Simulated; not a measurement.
# Co_Mg (0) in a 72-atom cell of MgF2 (P4_2/mnm), part 2 of 2

Aim: the structure, spin and electronic states of Co_Mg in MgF2 (P4_2/mnm) with charge 0. The model is a cell of 72 host atoms with 1 Mg taken out and 1 Co put in.

Plane-wave PAW DFT, PBEsol; relaxation and single points of a defect supercell.

So far: Set-up; Relaxation, PBEsol.

## Step 3: Single point on the relaxed structure

Level of this step: plane-wave PAW DFT, PBEsol; single point of a neutral defect supercell on the structure relaxed with PBEsol; PAW set soft_1.

The relaxed structure is kept and the sampling changed to a 2×2×2 shifted mesh. This run also reports how far each state near the gap is spread, and the spin density at the nuclei.

The sampling is now a 2×2×2 shifted mesh.

q0_M1.point/input.yaml reads:

```yaml
crystal:
  checkpoint: "../q0_M1.relax.run"
  host: checkpoint
basis:
  ecutwfc: 420
  xc_grid: 2
hamiltonian:
  xc: pbesol
  pseudopotentials: { kind: paw, paw: { folder: soft_1 }, xc_functional: pbe }
kpoints:
  mp_grid: { grid: [2, 2, 2], shift: [0.5, 0.5, 0.5] }
magnetization:
  spin_polarized: true
  initial_magnetization: 1
  spin_locking: { lock_magnetization: hard }
scf:
  occupations: { method: fermi_dirac, width: 0.01 }
  max_iter: 100
output:
  forces: true
  eigenvalues: true
  charged_corrections:
    epsilon: [2.03, 2.03, 2.06]
    static_epsilon: [5.73, 5.73, 4.84]
    defect_position: [0.5, 0.5, 0.666667]
  eigenstates: { localisation: true }
  populations: true
  efg: {}
checkpoint:
  read: "../q0_M1.relax.run"
  write: "../q0_M1.point.run"
  compress: false
  write_wavefunctions: false
  write_every: 100000
```

Launch:

```bash
$ dft run input.yaml --threads 4 --pin off --max-ram 15073MiB --backend cpu --events-out ev --progress --plain --runs-dir out
```

Numbers of over 12 decimals in the logs are rounded to 6 here.

Output:

```text
[...]
crystal.checkpoint: the structure is that of <dir>, a `relax` run, at its step 9: its result, under pbesol at a charge of 0 e; 72 atoms read, 1 with a starting moment; crystal.structure_sha256 for this input is
[...]
Crystal: 72 atoms, lattice volume = 791.292 Å³
Basis set: ecut = 420 eV, 15483 PW (Γ), exchange–correlation on 128×128×128 points (8 copies of the dense FFT grid, shifted against one another)
Bands: 364, of which v1, the nominal top of the filled ones, is band 292 counted from 1 (291 counted from 0)
Symmetry: 1 space group operations
[...]
k-points: 4 of 8 (time reversal used)
[...]
Stability of the state it starts from, as read at its close in the collinear treatment: not read negative (Ritz values of 1 − χ₀K, real part plus size of imaginary part, from 0.13 to 0.15, by its mixing steps under no symmetry); [...]
Starting moments: Σ|m| = 1 μB on 1 of 72 sites; this step starts from the density that it was given
[...]
iter 1 solved again at ethr=8.59e-9 eV; its pass at ethr=3.10e-3 eV (dr2=5.01e-5 eV) is discarded
[...]
SCF iter   4: F=-87605.198053 eV  HF=-87605.198053 eV  |F-HF|=1.35e-9  |Δ(HF+E_count)|=   9.56e-8  Δρ=1.05e-6 (↑1.05e-6 ↓8.21e-7)  dr2=6.77e-9  dr2_m=3.78e-9  M=1.000 μB ∫|m|=1.331 μB  ethr=1.23e-11  ⟨swp⟩=5.0  Hψ=9662  notcnv=0
SCF 1 converged in 4 iterations: F = -87605.198053 eV  dr2 = 6.77e-9
[...]
SCF converged after 4 iterations
Magnetization: 1.0000 μB (292.0000 up, 291.0000 down)
Absolute magnetization: 1.5572 μB (∫|ρ↑−ρ↓|, with the PAW one-centre terms)
[...]
Per-site moments (μB) at R_I (Å): [(-7.88288303976398e-7, 0.821227), (3.24428937911179e-7, 0.821334), (-4.237157022313834e-5, 0.821137), [... 69 left out ...]
Free energy (F): -87605.198053 eV
[...]
Internal energy: -87605.198053 eV  (E = F + TS)
E sigma→0 (E₀):  -87605.198053 eV
Fermi energy:    6.196909 (↑ 6.079842, ↓ 6.553345) eV
[...]
--- Forces (eV/Å), atoms counted from 1 ---
  atom   1  Mg    -0.00080536    -0.00114242     0.00101466
  atom   2  Mg    -0.00085914     0.00048434    -0.00002204
  [... 12 atoms left out ...]
  atom  15  F      0.00452515     0.00560152     0.00035886
  [... 12 atoms left out ...]
  atom  28  F      0.00209299    -0.00207703    -0.00063256
  [... 5 atoms left out ...]
  atom  34  F      0.00079545    -0.00302036    -0.00046669
  [... 13 atoms left out ...]
  atom  48  F     -0.00174758     0.00388803    -0.00111352
  [... 4 atoms left out ...]
  atom  53  F      0.00092993    -0.00100563    -0.00016046
  atom  54  F     -0.00093017     0.00127727     0.00131807
  [... 1 atom left out ...]
  atom  56  Mg     0.00245267    -0.00064060    -0.00422356
  [... 5 atoms left out ...]
  atom  62  Mg    -0.00309355     0.00066188     0.00599417
  [... 5 atoms left out ...]
  atom  68  Co    -0.00185493    -0.00115914    -0.00068607
  [... 2 atoms left out ...]
  atom  71  F     -0.00307586    -0.00349151    -0.00043211
  [... 1 atom left out ...]
  max |Σ_I F_I| component: 8.23e-7 eV/Å
--- PAW observables at the nuclei: V_zz in 10²¹ V/m², potentials from the cell's mean, atoms counted from 1 ---
  [... 28 lines on atoms farther from the defect left out ...]
  atom  15  F  V_zz =    +7.860387   η = 0.8268   by run symmetry: allowed
            electrostatic potential = -735.350266 V   contact ρ = 3115.162735 e/Å³   contact ρ_s (e/Å³): all electrons +0.179429, valence +0.203501
  [... 24 lines on atoms farther from the defect left out ...]
  atom  28  F  V_zz =    +8.111534   η = 0.9559   by run symmetry: allowed
[...]
atom  34  F  V_zz =    -6.014164   η = 0.5434   by run symmetry: allowed
[...]
atom  48  F  V_zz =    -6.014319   η = 0.5437   by run symmetry: allowed
[...]
atom  53  F  V_zz =    -5.077915   η = 0.3460   by run symmetry: allowed
[...]
atom  54  F  V_zz =    +8.113543   η = 0.9555   by run symmetry: allowed
[...]
atom  56  Mg V_zz =    +0.716855   η = 0.5062   by run symmetry: allowed
[...]
atom  62  Mg V_zz =    +0.716652   η = 0.5063   by run symmetry: allowed
[...]
atom  68  Co V_zz =    -7.872565   η = 0.2356   by run symmetry: allowed
[...]
atom  71  F  V_zz =    +7.863781   η = 0.8261   by run symmetry: allowed
[...]
--- Band table (eV; the first three rows and the last of 8) ---
[...]
[... further k-points left out ...]
--- Löwdin populations: 72 sites ---
  site symbol       q [e]    m [muB]
     0     Mg      8.3442     0.0000
     1     Mg      8.3441     0.0000
  [... 12 atoms left out ...]
    14      F      7.6982     0.0112
  [... 12 atoms left out ...]
    27      F      7.6872    -0.0027
  [... 5 atoms left out ...]
    33      F      7.7289     0.0414
  [... 13 atoms left out ...]
    47      F      7.7289     0.0414
  [... 4 atoms left out ...]
    52      F      7.7764     0.0000
    53      F      7.6872    -0.0027
  [... 1 atom left out ...]
    55     Mg      8.3440     0.0000
  [... 5 atoms left out ...]
    61     Mg      8.3440     0.0000
  [... 5 atoms left out ...]
    67     Co     15.7874     0.8955
  [... 2 atoms left out ...]
    70      F      7.6981     0.0112
  [... 1 atom left out ...]
  spilling = 0.004238 (of n_electrons = 583.000000)
```

It took 1.8 min on 4 threads of Intel Xeon 6975P-C (Granite Rapids), shared host; peak memory 5.5 GiB; 6.8 min of CPU time.

Under PBEsol at a 2×2×2 shifted mesh the largest force component on this structure is 0.01 eV/Å.

States next to the filling edge at the first k-point, on the run's own zero (eigenstates.tsv). The participation number counts the atoms that a state is spread over, of 72; bands count from 0.

| spin | band | energy (eV) | occupation | participation | largest share on | share |
| --- | --- | --- | --- | --- | --- | --- |
| down | 285 | 1.968 | 1.00 | 35.3 | F17 | 0.05 |
| down | 286 | 2.004 | 1.00 | 23.3 | F34 | 0.09 |
| down | 287 | 2.188 | 1.00 | 46.9 | F34 | 0.03 |
| down | 288 | 5.619 | 1.00 | 1.3 | Co68 | 0.87 |
| down | 289 | 5.808 | 1.00 | 1.3 | Co68 | 0.89 |
| down | 290 | 5.907 | 1.00 | 1.2 | Co68 | 0.90 |
| down | 291 | 7.200 | 0.00 | 1.4 | Co68 | 0.83 |
| down | 292 | 7.747 | 0.00 | 1.4 | Co68 | 0.84 |
| down | 293 | 9.750 | 0.00 | 70.8 | F15 | 0.02 |
| down | 294 | 10.962 | 0.00 | 55.3 | Co68 | 0.03 |
| down | 295 | 10.998 | 0.00 | 56.7 | F29 | 0.03 |
| up | 286 | 1.996 | 1.00 | 25.6 | F34 | 0.07 |
| up | 287 | 2.185 | 1.00 | 47.3 | F34 | 0.03 |
| up | 288 | 5.133 | 1.00 | 1.3 | Co68 | 0.86 |
| up | 289 | 5.264 | 1.00 | 1.3 | Co68 | 0.87 |
| up | 290 | 5.401 | 1.00 | 1.2 | Co68 | 0.90 |
| up | 291 | 5.673 | 1.00 | 1.6 | Co68 | 0.78 |
| up | 292 | 6.487 | 0.00 | 1.5 | Co68 | 0.81 |
| up | 293 | 9.743 | 0.00 | 70.8 | F15 | 0.02 |
| up | 294 | 10.949 | 0.00 | 54.3 | Co68 | 0.04 |
| up | 295 | 10.996 | 0.00 | 56.5 | F29 | 0.03 |
| up | 296 | 11.073 | 0.00 | 66.5 | F3 | 0.02 |

Under PBEsol at the first k-point of a 2×2×2 shifted mesh, the highest filled state is spin down, spread over 1 of 72 atoms, and the lowest empty one, 0.58 eV above it, is spin up, spread over 2 of 72 atoms.

Valence electrons by atom (Löwdin), nearest atoms first, with the excess over far atoms of the same element, which can also hold differences between inequivalent host sites (the log counts sites from 0):

| atom | distance from the centre (Å) | electrons | excess |
| --- | --- | --- | --- |
| Co68 | 0.01 | 15.787 | - |
| F54 | 1.96 | 7.687 | -0.089 |
| F28 | 1.96 | 7.687 | -0.089 |
| F15 | 1.97 | 7.698 | -0.078 |
| F71 | 1.98 | 7.698 | -0.078 |
| F34 | 2.08 | 7.729 | -0.047 |
| F48 | 2.08 | 7.729 | -0.047 |
| Mg56 | 3.06 | 8.344 | 0.000 |

The largest moments in the atoms' spheres: Co68 0.85, F34 0.04, F48 0.04, F71 0.01, F15 0.01, F28 0.00 μB.

Isotropic hyperfine couplings from the contact spin densities (Fermi contact term with core polarisation, no dipolar part), the largest:

| atom | isotope | distance from the centre (Å) | contact spin density (e/Å³) | A (MHz) |
| --- | --- | --- | --- | --- |
| F48 | 19F | 2.08 | 0.465 | 289.8 |
| F34 | 19F | 2.08 | 0.465 | 289.7 |
| Co68 | 59Co | 0.01 | -1.08 | -168.8 |
| F71 | 19F | 1.98 | 0.180 | 111.9 |
| F15 | 19F | 1.97 | 0.179 | 111.9 |
| F54 | 19F | 1.96 | 0.0395 | 24.6 |
| F28 | 19F | 1.96 | 0.0394 | 24.6 |
| F47 | 19F | 4.69 | 0.00598 | 3.7 |
| F21 | 19F | 4.70 | 0.00598 | 3.7 |
| F69 | 19F | 4.56 | 0.00589 | 3.7 |

From the caveats of place-levels on the PBEsol run of this state at a 2×2×2 shifted mesh, each cut to its opening words:

- charge 0 (1 μB): flagged: stability check not made

## Step 4: Results

- charge: 0
- total moment: 1.00 μB, locked in the input
- energy over the lowest state of this charge, uncorrected: 0.71 eV
- energy gained in the first finished relaxation of this state as set up: 0.80 eV, from the randomly displaced start
- largest displacement from the ideal sites: 0.08 Å
- neighbours of Co68: F 1.96, F 1.96, F 1.97, F 1.97, F 2.08, F 2.08 Å
- move of Co68 off its site: 0.00 Å
- highest filled state at the first k-point: spin down, spread over 1 of 72 atoms
- lowest empty state at the first k-point: 0.58 eV above it, spin up, spread over 2 of 72 atoms
- largest moment in an atom's sphere: 0.85 μB on Co68
- largest contact hyperfine coupling: 290 MHz (19F, F48)

What this shows: At charge 0 the cell relaxes by 0.80 eV from its start (a figure that depends in part on that start) in its first finished relaxation; after the last one (PBEsol) atoms stand up to 0.08 Å from the ideal sites; at the first k-point the highest filled state is spread over 1 of 72 atoms and the lowest empty one lies 0.58 eV above it. place-levels (PBEsol) holds charge 0 at 3 μB (lowest) and 1 μB (0.71 eV over the lowest), and puts (+1/0) at 2.06 eV and (0/−1) at 6.18 eV above the valence top, with a gap of 6.89 eV. Another run of this charge, with another spin or start, lies 0.71 eV lower under PBEsol at a 2×2×2 shifted mesh, so this is not the ground state. The energy fell by 0.799 eV from the randomly displaced start; against the sites as typed, F34 ends farthest off, by 0.08 Å, once the mean shift is taken out. Limits: PBEsol makes the gap too small and tends to spread out bound carriers.

[Logs are printed without paths, hosts, clocks, repeated set-up lines and the standing remarks that a program may print on its own settings, such as how far it seeks lower states.]

[Hosts, paths, dates, database ids (printed as entryN), source tags and the programs' standing remarks are cut or masked in the printed files.]

[A defect's name tells the site on which it was built; relaxed atoms can leave that site.]

[For some hosts the program warned that the k-mesh of the response run may be too coarse for force constants and the static dielectric constant; such warnings are not shown here.]
